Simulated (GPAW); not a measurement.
# A GW chain in GPAW: CaO (P6_3/mmc), part 2 of 2

How does a plane-wave GW calculation on CaO (P6_3/mmc) run from the first input to the gap?

GPAW 26.7.0; LDA and many-body steps on it, plane waves. Known limits of the many-body steps: not at the basis limit; coarse k mesh.

So far. Step 3 (Bands along the symmetry lines): The gap is 3.001 eV, as in the run before at this level. Step 4 (Empty states on the mesh, 3×3×4 mesh, 232 bands): On this mesh the gap is 3.001 eV.

## Step 5: Screening and self-energy, 3×3×4 mesh, 103 bands, screening to 78 eV

Now the one-shot GW correction: screening in the RPA, then the self-energy of the levels asked for.

This step: G0W0 on LDA, plane waves, PAW.

The input, run.py:

```python
import json
import numpy as np
from gpaw.mpi import world
from gpaw.response.g0w0 import G0W0

gw = G0W0('full.gpw',
    filename='gw',
    kpts=[0],
    bands=(14, 18),
    ecut=78,
    nbands=103,
    integrate_gamma='WS',
    ppa=True)
gw.calculate()
res = {mode: {k: v for k, v in r.items() if k != 'sigma_eskwn'}
       for mode, r in gw.all_results.items()}

if world.rank == 0:
    with open('result.json', 'w') as f:
        json.dump(res, f, default=lambda x: x.tolist())
```

The run is started by

```sh
mpirun -n 4 gpaw python run.py
```

Numbers of over 12 decimals in the logs are rounded to 6 here.

What it wrote:

```text
Using integrator: PointIntegrator
FrequencyGridDescriptor(from 0.000+0.000j to 0.000+27.211j eV, 2 points)
Nonperiodic BCs:  [False False False]
Using integrator: PointIntegrator
FrequencyGridDescriptor(from 0.000+0.000j to 0.000+27.211j eV, 2 points)
Nonperiodic BCs:  [False False False]
  ___  _ _ _
 |   || | | |
 | | || | | |
 |__ ||_____|
 |___|

BZ k-points: Symmetries present (total): 12

  [... matrices ...]
36 k-points: 3 x 3 x 4 Monkhorst-Pack grid + [0.000000,0.000000,1/8]
10 k-points in the irreducible part of the Brillouin zone
       k-points in crystal coordinates                weights
   0:     0.00000000    0.00000000    0.00000000          1/36
   1:     0.00000000    0.00000000    0.25000000          2/36
   2:     0.00000000    0.00000000    0.50000000          1/36
   3:     0.33333333    0.00000000   -0.25000000          6/36
   4:     0.33333333    0.00000000    0.00000000          6/36
   5:     0.33333333    0.00000000    0.25000000          6/36
   6:     0.33333333    0.00000000    0.50000000          6/36
   7:     0.33333333    0.33333333    0.00000000          2/36
   8:     0.33333333    0.33333333    0.25000000          4/36
   9:     0.33333333    0.33333333    0.50000000          2/36

Distributing spins, k-points and bands (1 x 1 x 4) over 4 processes
Number of blocks: 1

Quasi particle states:
k-points (IBZ indices): [0]
Band range: (14, 18)
  [... matrices ...]
Computational parameters:
Plane wave cut-off: 78 eV
Number of bands: 103
Coulomb cutoff: None
Broadening: 0.1 eV

fxc modes: GW
Kernel: RPA
Using Godby-Needs plasmon-pole approximation:
  Fitting energy: i*E0, E0 = 1.000 Hartree
Summing all q:

Calculating screened Coulomb potential
No Coulomb truncation
FrequencyGridDescriptor(from 0.000+0.000j to 0.000+27.211j eV, 2 points)
Removing empty qpoint cache files...

Calculating chi0 body with:
    Ground state adapter containing:
    Number of spins: 1
    Number of kpoints: 36
    Number of irreducible kpoints: 10
    Number of completely occupied states: 16
    Number of partially occupied states: 16
    Occupied states memory: 3.9375 M / cpu

    Linear response parametrization:
    q_c: [0.0, 0.0, 0.0]
    Number of frequency points: 2
    Planewave cutoff: 78.0
    Number of bands: 103
    Number of planewaves: 109
    Broadening (eta): 1e-06
    comm.size: 4
    kncomm.size: 4
    blockcomm.size: 1

    Memory estimate of potentially large arrays:
        chi0_wGG: 0.362579 M / cpu
Integrating chi0 body.

Symmetries of q_c:
    Direct symmetries (Uq -> q): 12
    Indirect symmetries (TUq -> q): 0
In total 12 allowed symmetries.

  [... matrices ...]
10 groups of equivalent kpoints. 72.222222% reduction.

Integral kind: response function
Integrating chi0 head and wings.

Symmetries of q_c:
    Direct symmetries (Uq -> q): 12
    Indirect symmetries (TUq -> q): 0
In total 12 allowed symmetries.

  [... matrices ...]
10 groups of equivalent kpoints. 72.222222% reduction.

Integral kind: response function wings

Calculating chi0 body with:
    Ground state adapter containing:
    Number of spins: 1
    Number of kpoints: 36
    Number of irreducible kpoints: 10
    Number of completely occupied states: 16
    Number of partially occupied states: 16
    Occupied states memory: 3.9375 M / cpu

[... the further q-points ...]

Results:
f:      Occupation numbers
eps:     KS-eigenvalues [eV]
vxc:     KS vxc [eV]
exx:     Exact exchange [eV]
sigma:   Self-energies [eV]
dsigma:  Self-energy derivatives
Z:       Renormalization factors
qp:      QP-energies [eV]

k-point 0 (0): (0.000, 0.000, 0.000)                GW
band       f     eps     vxc     exx   sigma  dsigma       Z      qp
                                                                   GW
  14   1.000   1.871 -19.059 -24.428   4.301  -0.282   0.780   1.038
  15   1.000   2.983 -20.440 -25.488   4.349  -0.277   0.783   2.435
  16   0.000   5.983  -9.544  -5.246  -3.333  -0.170   0.855   6.809
  17   0.000   9.013 -15.196  -7.623  -4.259  -0.195   0.837  11.786
```

It took 30 s on 4 MPI ranks of Arm Neoverse V1, shared host; peak memory 1.1 GiB; 2 min of CPU time.

Numbers from this step:

- G0W0 gap on the points computed: 4.374 eV
- least direct G0W0 gap on the computed points: 4.374 eV
- Z at the valence top: 0.7834
- Z at the conduction bottom: 0.8547
- starting gap on the mesh: 3.001 eV
- k of the valence top: 0, 0, 0
- k of the conduction bottom: 0, 0, 0

The gap on the mesh goes from 3.00 eV to 4.37 eV, a correction of +1.37 eV.

Limits: finite bands, cutoff and mesh; coarse k mesh. v1 is the top filled band, c1 the lowest empty one. The levels before and after the correction (eV, zero at the valence-band top of each column):

```csv
,conduction bottom,valence top
Kohn-Sham,3.00,0.00
G0W0,4.37,0.00
```

```csv
,level,energy (eV)
Kohn-Sham,Γ v2,-1.111
Kohn-Sham,Γ v1,0.000
Kohn-Sham,Γ c1,3.001
Kohn-Sham,Γ c2,6.030
G0W0,Γ v2,-1.397
G0W0,Γ v1,0.000
G0W0,Γ c1,4.374
G0W0,Γ c2,9.351
```

## Step 6: Where the time went

Times are wall times on 4 MPI ranks of Arm Neoverse V1, shared host, good to a factor of about two.

```csv
step,time,share,memory (GiB)
ground state,22 s,13 %,0.69
bands along the symmetry lines,67 s,40 %,0.8
empty states on the mesh,51 s,30 %,2.2
screening and self-energy,30 s,17 %,1.1
```

## Step 7: Results

```
LDA gap              : 3.00 eV, direct
G0W0 gap on the mesh : 4.37 eV
GW settings          : 3×3×4 mesh, 103 bands, screening to 78 eV, Godby-Needs plasmon pole
known limits         : not at the basis limit; coarse k mesh
```

**Reading.** G0W0 moves the gap on the mesh from 3.00 eV to 4.37 eV (+1.37 eV), with Z of 0.78 and 0.85 at the edges. Only 1 of the mesh's irreducible points was corrected, so a valley elsewhere could overtake. Bands and cutoff are finite, so the gap is not at the basis limit. The miss can reach some tenths of an eV and take either sign; the mesh is an error of its own. These stock PAW sets were not made for GW. In the G0W0 run levels were corrected at 1 k point alone, so a gap called «on the mesh» is the least over those, and an edge elsewhere would be missed. The 3×3×4 mesh is coarse for this cell, which bears on the long-range parts of exchange and screening.

[Paths, hosts, dates, memory and timing lines, banners, echoed tables and standing remarks are left out of the program output.]

[Logs are printed without paths, hosts, clocks, repeated set-up lines and the standing remarks that a program may print on its own settings, such as how far it seeks lower states.]

[Runs of the session that timed out or met a known fault of the program may be left out.]

[Hosts, paths, dates, database ids (printed as entryN), source tags and the programs' standing remarks are cut or masked in the printed files.]
